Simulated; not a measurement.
# TiAu: unfolded bands, part 2 of 2

How much of the parent's band structure survives the superstructure in TiAu? Spin–orbit coupling is left out of the bands unless a step names it.

DFT, LDA, plane-wave PAW, default files, scalar-relativistic (the session's first sound run).

So far: Set-up; Effective bands.

### 2. Effective bands (continued)

Shapes are the site's partial DOS without matrix elements, which overweights lines from ligand s bands. The intensity by emission energy less the core level's binding energy, zero at the Fermi level; read off at these points; values in % of the unpolarised maximum:

```
emission energy less the core level's binding energy (eV)  Au L-beta5  Ti L-alpha
                                                   -10.00        28.0       0.215
                                                    -9.50        32.7       0.268
                                                    -9.00        38.5       0.358
                                                    -8.50        45.4       0.532
                                                    -8.00        53.6       0.861
                                                    -7.50        62.9        1.50
                                                    -7.00        72.8        2.96
                                                    -6.50        82.5        5.30
                                                    -6.00        91.0        6.99
                                                    -5.50        97.0        9.74
                                                    -5.00        99.8        12.4
                                                    -4.82       100.0        12.3
                                                    -4.50        99.1        12.1
                                                    -4.00        94.9        13.2
                                                    -3.50        87.8        9.49
                                                    -3.00        79.0        11.0
                                                    -2.50        69.5        18.2
                                                    -2.00        60.2        14.5
                                                    -1.50        51.8        30.8
                                                    -1.00        44.4        81.6
                                                    -0.72        40.7        99.7
                                                    -0.50        38.0        85.3
                                                     0.00        32.6        30.6
                                                     0.50        28.0        5.68
                                                     1.00        24.1        2.16
```

Recipe: projected DOS times atomic cross section and asymmetry factor (unpolarised light, 60° from the beam), occupied states only, Fermi edge at 20 K, a Lorentzian width of 0.2 eV growing by 0.05 eV per eV of binding energy, and a resolution of 0.3 eV. Curves are cut 10 eV under the photon energy, above any shell that the free atom's threshold puts out of reach, or at the lower edge of the window: 10.3 eV at 21.2 eV, 10.3 eV at 60 eV, 10.3 eV at 100 eV, 10.3 eV at 1486.7 eV and 10.3 eV at 5950 eV. A star in tables and legends marks shells that hold the states left over by the projection (2.5 % of the filled ones), a stand-in for orbitals that the files don't project on. Matrix elements of the solid and inelastic losses aren't modelled, nor non-dipole terms, which matter above 3 keV.

How the area divides among the shells (%):

```
shell  21.2 eV  60 eV  100 eV  1486.7 eV  5950 eV
Au 6s      0.3    0.1     0.3        1.4      3.3
Au 5d     78.5   77.2    57.3       96.5     95.4
Ti 3d     20.9   22.4    41.6        1.1      0.1
```

States with weight above 0.08 nearest the zero at Γ of the zone, within the window kept, -8.9 to 2.8 eV (levels that the program groups as degenerate share a row):

```
E (eV)  weight, total
 -5.02           0.91
 -4.93           0.26
 -4.89           0.65
 -4.80           0.26
 -2.11           0.41
  0.48           0.94
  1.28           0.33
  1.36           0.70
  2.17           0.08
  2.58           0.34
```

States with weight above 0.08 nearest the zero at H of the zone, within the window kept, -8.9 to 2.8 eV (levels that the program groups as degenerate share a row):

```
E (eV)  weight, total
 -6.49           0.71
 -4.20           0.28
 -3.93           0.26
 -3.93           0.26
 -3.68           0.30
 -0.90           0.28
  2.10           0.15
  2.15           0.63
  2.17           0.62
  2.68           0.66
```

States with weight above 0.08 nearest the zero at N of the zone, within the window kept, -8.9 to 2.8 eV (levels that the program groups as degenerate share a row):

```
E (eV)  weight, total
 -4.14           0.44
 -3.38           0.49
 -2.16           0.38
 -1.24           0.38
 -1.23           0.23
 -0.16           0.75
 -0.15           0.12
  1.66           0.66
  1.89           0.40
  2.42           0.48
```

States with weight above 0.08 nearest the zero at P of the zone, within the window kept, -8.9 to 2.8 eV (levels that the program groups as degenerate share a row):

```
E (eV)  weight, total
 -2.16           0.28
 -2.13           0.32
 -1.24           0.17
 -1.24           0.22
 -0.18           0.10
  1.71           0.15
  1.71           0.12
  1.87           0.29
  1.88           0.28
  2.42           0.35
```

At this lattice the functional leaves a pressure of -8.2 GPa, which narrows the bands against the functional's own equilibrium. At the Fermi level the DOS is 2.17 states/eV a cell, and on the broadened curves Ti 3d holds 67 % of the total there.

### 3. With r²SCAN

This step: DFT, r2SCAN, plane-wave PAW, default files, scalar-relativistic.

The run is repeated with r²SCAN on the same cell, to see how much the levels hang on the functional.

Contents of input.yaml:

```yaml
crystal:
  lattice:
    - [3.32226218, 0.0, 0.0]
    - [0.0, 3.32226218, 0.0]
    - [0.0, 0.0, 6.10292196]
  atoms:
    - { symbol: Au, position: [0.5, 0.0, 0.63965515] }
    - { symbol: Au, position: [0.0, 0.5, 0.36034485] }
    - { symbol: Ti, position: [0.5, 0.0, 0.13550115] }
    - { symbol: Ti, position: [0.0, 0.5, 0.86449885] }
kpoints:
  mp_grid: { grid: [10, 10, 6] }
scf:
  occupations: { method: fermi_dirac, width: 0.05 }
  n_extra_bands: 10
hamiltonian:
  xc: r2scan
  pseudopotentials: { kind: paw }
output:
  forces: true
  stress: true
  eigenstates:
    kpoints:
      - [0.0, 0.0, 0.0]
      - [0.0, 0.08566083, 0.0]
      - [0.0, 0.17132167, 0.0]
      - [0.0, 0.2569825, 0.0]
      - [0.0, 0.34264333, 0.0]
      - [0.0, 0.42830417, 0.0]
      # [... 44 more points ...]
      - [-0.48603533, -0.48603533, 0.31471333]
      - [-0.48603517, -0.48603517, 0.15735667]
    e_range: [-9.0, 4.0]
    unfold: { supercell_matrix: [[0, 1, 1], [1, 0, 1], [2, 2, 0]] }
```

The run is started by

```bash
$ dft run input.yaml --threads 4 --pin off --max-ram 10240MiB --backend cpu --events-out ev --progress --plain --runs-dir out
```

Numbers of over 12 decimals in the logs are rounded to 6 here.

What it wrote:

```text
[...]
Crystal: 4 atoms, lattice volume = 67.361 Å³
Basis set: ecut = 500 eV, 1711 PW (Γ), exchange–correlation on 100×100×180 points (64 copies of the dense FFT grid, shifted against one another)
Bands: 41, of which v1, the nominal top of the filled ones, is band 31 counted from 1 (30 counted from 0)
Symmetry: 16 space group operations
[...]
k-points: 84 of 600
[...]
SCF iter   1: F=—  HF=-31337.722049 eV  |F-HF|=—  |Δ(HF+E_count)|=         —  Δρ=2.43e-2  dr2=7.83e-1  dr2_τ=6.52e-2  ethr=1.77e-3  ⟨swp⟩=4.8  Hψ=10733  notcnv=0  defer=35
[...]
SCF iter   8: F=-31337.679321 eV  HF=-31337.679321 eV  |F-HF|=5.62e-9  |Δ(HF+E_count)|=   7.94e-8  Δρ=4.38e-6  dr2=2.40e-8  dr2_τ=1.21e-9  ethr=1.61e-10  ⟨swp⟩=9.8  Hψ=12298  notcnv=0
SCF 1 converged in 8 iterations: F = -31337.679321 eV  dr2 = 2.40e-8
[...]
NSCF: frozen V_eff on 52 k-points
SCF converged after 8 iterations
Free energy (F): -31337.679321 eV
[...]
Internal energy: -31337.661613 eV  (E = F + TS)
E sigma→0 (E₀):  -31337.670467 eV
Entropy (-TS):   -0.017708 eV (-4.427 meV/atom)
Fermi energy:    17.514592 eV
[...]
--- Forces (eV/Å), atoms counted from 1 ---
  atom   1  Au     0.00000000     0.00000000     0.01417137
  atom   2  Au    -0.00000000     0.00000000    -0.01417137
  atom   3  Ti    -0.00000000     0.00000000     0.05436328
  atom   4  Ti     0.00000000     0.00000000    -0.05436328
  max |Σ_I F_I| component: 6.94e-18 eV/Å
--- Stress (GPa, compression-positive) ---
        0.057361      -0.000000       0.000000
       -0.000000       0.057361       0.000000
        0.000000       0.000000      -0.433966
  P = ⅓ Tr σ = -0.1064 GPa (-1.064 kbar)
--- Band table (eV; the first three rows and the last of 84) ---
  k-point 0: bands = [... 27 lower, 13.5750, 15.2456, 16.5796, 18.0935, 18.0935, 18.9740, 19.0317, 19.8116, ... 6 higher]
  k-point 1: bands = [... 27 lower, 13.5642, 15.5467, 16.6274, 18.1164, 18.1164, 18.9958, 19.0065, 19.6081, ... 6 higher]
  k-point 2: bands = [... 27 lower, 13.5422, 15.9849, 16.7247, 18.1846, 18.1846, 18.9532, 19.0408, 19.2277, ... 6 higher]
  k-point 83: bands = [... 27 lower, 15.1269, 16.1477, 16.1477, 16.6293, 16.6293, 19.0529, 19.0529, 20.1422, ... 6 higher]
```

It took 8.9 s on 4 threads of Intel Xeon Platinum 8259CL at 2.50GHz (Skylake/Cascade Lake), shared host; peak memory 0.88 GiB.

This step gave:

```
free energy             : -31337.6793 eV
energy at zero smearing : -31337.6705 eV
smearing term TS        : 0.01771 eV
Fermi energy            : 17.51 eV
pressure                : -0.1064 GPa
```

A(k,E), total over k along the path and E. Zero: Fermi level.

Values in eV⁻¹, 12 rows by 16 columns, each cell a mean:
```
0.47 0.70 1.02 1.76 0.95 0.77 0.67 0.49 0.45 0.69 0.74 0.60 0.57 1.47 0.70 0.99
0.94 0.43 0.53 0.22 0.40 0.66 0.64 0.77 0.89 0.84 0.49 0.58 0.64 0.35 0.45 0.51
0.83 0.81 0.64 0.09 0.52 0.22 0.26 0.78 0.84 0.29 0.03 0.05 0.39 0.17 0.03 0.05
0.08 0.31 0.32 0.16 0.32 0.84 0.89 0.21 0.10 0.45 0.32 0.48 0.56 0.19 0.27 0.71
0.14 0.23 0.23 0.13 0.15 0.31 0.26 0.22 0.16 0.19 0.36 0.39 0.23 0.16 0.47 0.61
0.22 0.22 0.18 0.06 0.14 0.39 0.21 0.15 0.21 0.07 0.46 0.32 0.03 0.05 0.54 0.43
0.12 0.31 0.20 0.14 0.24 0.29 0.55 0.21 0.11 0.46 0.49 0.37 0.34 0.16 0.48 0.48
0.53 0.96 0.73 0.92 0.68 0.77 0.82 0.67 0.43 0.70 0.77 0.80 0.61 0.90 0.83 0.63
1.54 0.90 0.70 0.24 0.50 0.36 0.29 1.18 1.64 0.84 0.61 0.63 0.75 0.28 0.42 0.21
0.14 0.49 0.75 0.59 1.08 0.73 0.60 0.31 0.16 0.79 0.69 0.71 0.93 0.71 0.66 0.70
0.05 0.43 0.24 0.64 0.09 0.36 0.64 0.16 0.05 0.33 0.15 0.13 0.06 0.50 0.18 0.42
0.28 0.14 0.02 0.02 0.02 0.02 0.02 0.43 0.26 0.13 0.01 0.01 0.01 0.02 0.01 0.02
```
Columns: k along the path (Å⁻¹) from 0 to 9.03 (not evenly spaced); rows upwards: E (eV) from -8.7 to 2.90.

Peaks of A(k,E) at the labelled points: for each region the eleven nearest the zero at most, each over 6 % of that point's highest, and the highest may be left out; weight and spread sum the levels within three half widths or 0.3 eV, so near peaks share levels. Peaks of the spectral function:

```
point  weight on  E (eV)  A (1/eV)  weight near the peak  rms spread of levels (eV)
    Γ      total   -5.28     5.589                 2.077                      0.064
    Γ      total    -4.2     0.364                 0.102                      0.126
    Γ      total   -2.26     1.591                 0.402                          0
    Γ      total    0.58     3.784                 0.942                          0
    Γ      total     1.5     3.716                 1.023                      0.027
    Γ      total     2.3     0.485                 0.103                      0.009
    Γ      total    2.84     1.416                 0.352                      0.009
    H      total   -6.84     4.948                 1.269                      0.011
    H      total    -5.3     0.514                 0.161                      0.069
    H      total    -4.4      1.43                 0.811                        0.1
    H      total    -4.2     2.362                 1.118                      0.172
    H      total   -3.94     1.437                 0.838                      0.127
    H      total   -0.94     1.115                  0.28                          0
    H      total     2.3     5.484                 1.406                      0.014
    H      total    2.86     2.782                 0.679                      0.005
    N      total   -6.92     2.973                 0.746                          0
    N      total   -6.24     1.889                 0.467                          0
    N      total   -4.92     0.898                  0.21                      0.003
    N      total   -4.42      1.93                 0.476                      0.002
    N      total   -3.66     2.024                 0.507                      0.003
    N      total   -2.26     1.633                 0.405                      0.006
    N      total    -1.2     2.386                 0.593                      0.002
    N      total   -0.32     3.557                 0.893                      0.003
    N      total    1.78     2.927                 0.716                      0.002
    N      total    2.12     1.911                 0.431                          0
    N      total    2.62     2.014                 0.492                      0.001
    P      total   -6.92     1.061                 0.257                      0.001
    P      total   -6.24     2.134                 0.533                      0.001
    P      total    -4.9     3.154                 0.782                      0.005
    P      total   -4.42     2.202                  0.53                      0.003
    P      total   -3.68     1.986                 0.491                      0.007
    P      total   -2.26     2.317                 0.596                      0.014
    P      total    -1.2     1.639                 0.411                      0.002
    P      total   -0.34     0.474                 0.113                      0.005
    P      total    1.82     1.303                 0.846                      0.129
    P      total     2.1     2.393                 0.846                      0.129
    P      total    2.64      2.05                 0.506                      0.003
```

Levels are drawn here with a half width of 0.08 eV, so heights of A(k,E) don't compare between steps with other widths.

### 4. Another try

In this try the input is made faulty on purpose, to show what that does.

This step: DFT, LDA, plane-wave PAW, default files, scalar-relativistic; changed: scf.conv_thr = 60, scf.max_iter = 80.

input.yaml, the sections that differ from step 3:

```yaml
scf:
  occupations: { method: fermi_dirac, width: 0.05 }
  n_extra_bands: 10
  conv_thr: 60
  max_iter: 80
hamiltonian:
  xc: lda
  pseudopotentials: { kind: paw }
output:
  forces: true
  stress: true
  eigenstates:
    kpoints:
      - [0.0, 0.0, 0.0]
      - [0.0, 0.2569825, 0.0]
      - [0.0, -0.486035, 0.0]
      - [0.0, -0.2290525, 0.0]
      - [0.0, 0.02793, 0.0]
      - [0.12849125, -0.10056125, 0.0]
      # [... 12 more points ...]
      - [0.128491, -0.1005615, 0.236035]
      - [-0.4860355, -0.4860355, 0.47207]
    e_range: [-9.0, 4.0]
    unfold: { supercell_matrix: [[0, 1, 1], [1, 0, 1], [2, 2, 0]] }
# crystal, kpoints: as in step 3
```

What it wrote:

```text
Error: YAML parse error: error: line 16 column 3: unknown field `conv_thr`, expected one of max_iter, algorithm, n_extra_bands, self_checks, convergence, lower_state_search, omitted_lower_state_checks, lower_solution_reach, mixing, occupations, eigensolver, initial_density, exx
  --> <input>:16:3
   |
14 |   occupations: { method: fermi_dirac, width: 0.05 }
15 |   n_extra_bands: 10
16 |   conv_thr: 60
   |   ^ unknown field `conv_thr`, expected one of max_iter, algorithm, n_extra_bands, self_checks, convergence, lower_state_search, omitted_lower_state_checks, lower_solution_reach, mixing, occupations, eigensolver, initial_density, exx
17 |   max_iter: 80
18 | hamiltonian:
   |
```

Wall time 0.02 s (4 threads); peak memory 0.05 GiB.

The run ended with an error.

The program's message: “Error: YAML parse error: error: line 16 column 3: unknown field `conv_thr`, expected one of max_iter, algorithm, n_extra_bands, self_checks, convergence, lower_state_search, omitted_lower_state_checks …”

The change that led to it: scf.conv_thr = 60.

### 5. Summary of results

```yaml
least_gap_of_the_main_run_on_its_meshes_and_path: under 0.05 eV or none
weight_of_the_stored_levels_near_the_edges_6_ev_each_way_at_most_held_by_levels_of_under_half_a_state: 84 %, in 18.2 levels a point
strongest_listed_peak_within_13_ev_of_the_zero_at_1486p7_ev: 4.0 eV binding, mostly Au 5d
strongest_listed_peak_within_13_ev_of_the_zero_at_21p2_ev: 4.0 eV binding, mostly Au 5d
au_5d_centre_of_the_filled_part: -4.78 eV (9.5 states an atom)
```

**Reading.** In TiAu, 1 % of the unfolded weight of the stored levels near the edges (6 eV each way at most) lies in levels of weight 0.8 or more, which follow one band of the small cell, and 84 % in levels under 0.5; close or degenerate levels can share a band's weight without a visible splitting, and the cell has no clear gap on its mesh. At 21.2 eV the valence spectrum has its highest listed peaks within 9.85 eV at 0.8 eV (Ti 3d), 4.0 eV (Au 5d) and 5.1 eV (Au 5d). At 1486.7 eV the valence spectrum has its highest listed peaks within 9.85 eV at 4.0 eV (Au 5d) and 5.1 eV (Au 5d). The shell named is the one with most of the intensity, cross sections included, not always the one with most states there. The structure comes from a computed Materials Project entry, not from a measurement. Semilocal functionals put filled localised shells such as Au 5d too near the top of the filled states. Spin–orbit coupling is left out, which matters for the heavy atoms here. The small cell is a construct: the lattice that results if the sites told apart by the superstructure are taken as alike. No such crystal need exist. Point labels of the unfolded spectra are those of the small cell's ideal zone; band tables of other cells use their own zones, and a strained cell shifts the points a little. In an ordered cell, fractional weights come from the new period, which folds the small cell's bands onto each other and mixes them.

[Logs are printed without paths, hosts, clocks, repeated set-up lines and the standing remarks that a program may print on its own settings, such as how far it seeks lower states.]

[Hosts, paths, dates, database ids (printed as entryN), source tags and the programs' standing remarks are cut or masked in the printed files.]

[Maps of the electrostatic potential energy from the program leave out the sawtooth potential of an applied field or a dipole correction, so their vacuum need not be flat; work functions include it.]
